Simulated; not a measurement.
# Collinear magnetic orders of GdCl3

Aim: find out whether GdCl3 carries moments, and which collinear order costs least.

Main program and level: unnamed code; LDA with U = 6 eV on Gd f; plane-wave spin-polarised DFT, collinear, default PAW files, self-consistent single point.

Report form: the programs' logs are mostly left out.

## 1. The structure

Symmetry: P6_3/m, No. 176, hexagonal system. The conventional cell has a = 7.363 Å, b = 7.363 Å, c = 4.105 Å, α = 90.00°, β = 90.00°, γ = 120.00°. Nearest to Gd lie 9 Cl at 2.82 to 2.91 Å. Cl has 3 Gd at 2.82 to 2.91 Å nearest. Farther neighbours and most contacts between anions are not listed.

## 2. Order 1, typed as ferro ++

The first start has every moment pointing the same way.

The input, input.yaml:

```yaml
crystal:
  lattice:
    - [7.363, 0.0, 0.0]
    - [-3.6815, 6.3765450481, 0.0]
    - [0.0, 0.0, 4.105]
  atoms:
    - { symbol: Gd, position: [0.3333333333, 0.6666666667, 0.25], spin: 7.0 }
    - { symbol: Gd, position: [0.6666666667, 0.3333333333, 0.75], spin: 7.0 }
    - { symbol: Cl, position: [0.39, 0.3027, 0.25] }
    - { symbol: Cl, position: [0.0873, 0.39, 0.75] }
    - { symbol: Cl, position: [0.6973, 0.0873, 0.25] }
    - { symbol: Cl, position: [0.61, 0.6973, 0.75] }
    - { symbol: Cl, position: [0.9127, 0.61, 0.25] }
    - { symbol: Cl, position: [0.3027, 0.9127, 0.75] }
magnetization:
  spin_polarized: true
kpoints:
  mp_grid: { grid: [6, 6, 8] }
hamiltonian:
  xc: lda
  hubbard:
    sites: [{ species: Gd, l: f, u_eff: 6.0 }]
    projectors: ortho-atomic
scf:
  occupations: { method: fermi_dirac, width: 0.05 }
checkpoint:
  write: ground.run
  compress: false
  write_wavefunctions: false
  write_every: 100000
```

Started as:

```
$ dft run input.yaml --threads 4 --pin off --max-ram 8192MiB --backend cpu --events-out ev --progress --plain --runs-dir out
```

Elapsed: 21 s, on 4 threads of Arm Neoverse V1, shared host; peak memory 1.1 GiB; 81 s of CPU time.

Site moment by atom:

```csv
atom,site moment (μB)
Gd1,6.99
Gd2,6.99
Cl3,-0.02
Cl4,-0.02
Cl5,-0.02
Cl6,-0.02
Cl7,-0.02
Cl8,-0.02
```

The run ends ferromagnetic, with moments up to 6.99 μB.

## 3. Order 2, typed as antiferro q=(0,0,1/2) +−+−

Wavevectors q are in fractions of the reciprocal vectors of the first cell as typed.

Opposed moments come next; the k mesh has the same density, so that energies compare.

This order needs a doubled cell of 16 atoms.

input.yaml, the sections that differ from step 2:

```yaml
crystal:
  lattice:
    - [7.363, 0.0, 0.0]
    - [-3.6815, 6.3765450481, 0.0]
    - [0.0, 0.0, 8.21]
  atoms:
    - { symbol: Gd, position: [0.3333333333, 0.6666666667, 0.125], spin: 7.0 }
    - { symbol: Gd, position: [0.3333333333, 0.6666666667, 0.625], spin: -7.0 }
    - { symbol: Gd, position: [0.6666666667, 0.3333333333, 0.375], spin: 7.0 }
    - { symbol: Gd, position: [0.6666666667, 0.3333333333, 0.875], spin: -7.0 }
    - { symbol: Cl, position: [0.39, 0.3027, 0.125] }
    - { symbol: Cl, position: [0.39, 0.3027, 0.625] }
    - { symbol: Cl, position: [0.0873, 0.39, 0.375] }
    - { symbol: Cl, position: [0.0873, 0.39, 0.875] }
    - { symbol: Cl, position: [0.6973, 0.0873, 0.125] }
    - { symbol: Cl, position: [0.6973, 0.0873, 0.625] }
    - { symbol: Cl, position: [0.61, 0.6973, 0.375] }
    - { symbol: Cl, position: [0.61, 0.6973, 0.875] }
    - { symbol: Cl, position: [0.9127, 0.61, 0.125] }
    - { symbol: Cl, position: [0.9127, 0.61, 0.625] }
    - { symbol: Cl, position: [0.3027, 0.9127, 0.375] }
    - { symbol: Cl, position: [0.3027, 0.9127, 0.875] }
kpoints:
  mp_grid: { grid: [6, 6, 4] }
# magnetization, hamiltonian, scf, checkpoint: as in step 2
```

Elapsed: 2.9 min, on 4 threads; peak memory 2.6 GiB.

Site moment by atom:

```csv
atom,site moment (μB)
Gd1,6.99
Gd2,-6.99
Gd3,6.99
Gd4,-6.99
Cl5,-0.01
Cl6,0.01
Cl7,-0.01
Cl8,0.01
Cl9,-0.01
Cl10,0.01
Cl11,-0.01
Cl12,0.01
Cl13,-0.01
Cl14,0.01
Cl15,-0.01
Cl16,0.01
```

The run ends antiferromagnetic, with moments up to 6.99 μB.

## 4. Order 3, typed as antiferro +−

A self-consistent run from these starting moments shows which magnetic state they lead to.

input.yaml, the sections that differ from step 3:

```yaml
crystal:
  lattice:
    - [7.363, 0.0, 0.0]
    - [-3.6815, 6.3765450481, 0.0]
    - [0.0, 0.0, 4.105]
  atoms:
    - { symbol: Gd, position: [0.3333333333, 0.6666666667, 0.25], spin: 7.0 }
    - { symbol: Gd, position: [0.6666666667, 0.3333333333, 0.75], spin: -7.0 }
    - { symbol: Cl, position: [0.39, 0.3027, 0.25] }
    - { symbol: Cl, position: [0.0873, 0.39, 0.75] }
    - { symbol: Cl, position: [0.6973, 0.0873, 0.25] }
    - { symbol: Cl, position: [0.61, 0.6973, 0.75] }
    - { symbol: Cl, position: [0.9127, 0.61, 0.25] }
    - { symbol: Cl, position: [0.3027, 0.9127, 0.75] }
kpoints:
  mp_grid: { grid: [6, 6, 8] }
# magnetization, hamiltonian, scf, checkpoint: as in step 3
```

The job ended after 34 s (4 threads; peak memory 1.1 GiB).

Site moment by atom:

```csv
atom,site moment (μB)
Gd1,6.99
Gd2,-6.99
Cl3,0.01
Cl4,-0.01
Cl5,0.01
Cl6,-0.01
Cl7,0.01
Cl8,-0.01
```

The run ends antiferromagnetic, with moments up to 6.99 μB, 0.207 meV an atom above the first run in free energy.

## 5. Run 4 (antiferro q=(0,1/2,0) +−+−)

The density is converged from the given moments; the state reached depends on that start.

This order needs a doubled cell of 16 atoms.

input.yaml, the sections that differ from step 4:

```yaml
crystal:
  lattice:
    - [7.363, 0.0, 0.0]
    - [-7.363, 12.7530900962, 0.0]
    - [0.0, 0.0, 4.105]
  atoms:
    - { symbol: Gd, position: [0.3333333333, 0.3333333334, 0.25], spin: 7.0 }
    - { symbol: Gd, position: [0.3333333333, 0.8333333333, 0.25], spin: -7.0 }
    - { symbol: Gd, position: [0.6666666667, 0.1666666666, 0.75], spin: 7.0 }
    - { symbol: Gd, position: [0.6666666667, 0.6666666666, 0.75], spin: -7.0 }
    - { symbol: Cl, position: [0.39, 0.15135, 0.25] }
    - { symbol: Cl, position: [0.39, 0.65135, 0.25] }
    - { symbol: Cl, position: [0.0873, 0.195, 0.75] }
    - { symbol: Cl, position: [0.0873, 0.695, 0.75] }
    - { symbol: Cl, position: [0.6973, 0.04365, 0.25] }
    - { symbol: Cl, position: [0.6973, 0.54365, 0.25] }
    - { symbol: Cl, position: [0.61, 0.34865, 0.75] }
    - { symbol: Cl, position: [0.61, 0.84865, 0.75] }
    - { symbol: Cl, position: [0.9127, 0.305, 0.25] }
    - { symbol: Cl, position: [0.9127, 0.805, 0.25] }
    - { symbol: Cl, position: [0.3027, 0.45635, 0.75] }
    - { symbol: Cl, position: [0.3027, 0.95635, 0.75] }
kpoints:
  mp_grid: { grid: [6, 3, 8] }
# magnetization, hamiltonian, scf, checkpoint: as in step 4
```

It took 5.5 min on 4 threads; peak memory 3.6 GiB; 22 min of CPU time.

The run ends antiferromagnetic, with moments up to 6.99 μB, 0.0568 meV an atom above the first run in free energy.

## 6. Energies of the orders

Lowest of the starts tried; no proof of the ground state. Ranking, by row:

```csv
typed order,final state,order kept,energy over the lowest (meV an atom),energy (meV a magnetic atom),largest moment (μB),net moment (μB a cell),atoms
ferro ++,ferromagnetic,yes,0,0,6.988,14,8
"antiferro q=(0,0,1/2) +-+-",antiferromagnetic,yes,0.032,0.13,6.988,0,16
"antiferro q=(0,1/2,0) +-+-",antiferromagnetic,yes,0.057,0.227,6.988,0,16
antiferro +-,antiferromagnetic,yes,0.207,0.829,6.987,0,8
```

## 7. Do the couplings give these energies?

Couplings from a run on the lowest state (constrained moments), for some of the shells:

```csv
pair,distance (Å),mean J (meV),range within the shell (meV)
Gd–Gd,4.11,-0.0352,0
Gd–Gd,4.72,0.0780,0
Gd–Gd,7.36,-3.6e-4,0
Gd–Gd,7.48,0.00200,0
Gd–Gd,8.21,-4.5e-4,0
Gd–Gd,8.43,-0.00311,0
Gd–Gd,8.75,2.0e-5,0
Gd–Gd,10.50,-4.0e-5,0
```

With E = −Σ J e·e over ordered pairs, summed pair by pair out to 11.11 Å, the orders cost (meV a magnetic atom):

```csv
typed order,self-consistent,from the couplings
ferro ++,0.0,0.0
"antiferro q=(0,0,1/2) +-+-",0.1,0.3
"antiferro q=(0,1/2,0) +-+-",0.2,0.3
antiferro +-,0.8,1.0
```

## 8. What came out

| Property | Result |
| --- | --- |
| lowest state found | ferromagnetic (typed ferro ++) |
| largest site moment in that state | 6.99 μB |
| net moment a cell in that state | 14 μB |
| next state | antiferromagnetic, 0.130 meV a magnetic atom higher |

In words: Of the runs that finished, the ferromagnetic state from the start «ferro ++» lies lowest, with moments up to 6.99 μB, 0.13 meV a magnetic atom below the next, an antiferromagnetic state. The two lowest states lie so close that the mesh, the functional or spin–orbit coupling could swap them. The moments on Gd change by no more than 1 % between the orders, so they keep their size. The couplings rank the orders as the self-consistent runs do; the largest miss is 0.135 meV, on an order at 0.130 meV.

Caveats: Only the starts of this study were tried, which is no proof of the ground state: further patterns and wavevectors are not in the ranking. The cell is a database entry; whether it is the phase that this substance takes at low temperature was not checked, so the results belong to this structure alone. The 4f shell is half filled, so it carries no orbital moment to first order.

[Logs and program files are shortened in this print: banners, set-up blocks, solver, clock and traceback lines can be left out without a mark of their own.]

[Logs are printed without paths, hosts, clocks, repeated set-up lines and the standing remarks that a program may print on its own settings, such as how far it seeks lower states.]

[Hosts, paths, dates, database ids (printed as entryN), source tags and the programs' standing remarks are cut or masked in the printed files.]

[Where a cell is said to come from a database of computed structures, the database is the Materials Project.]
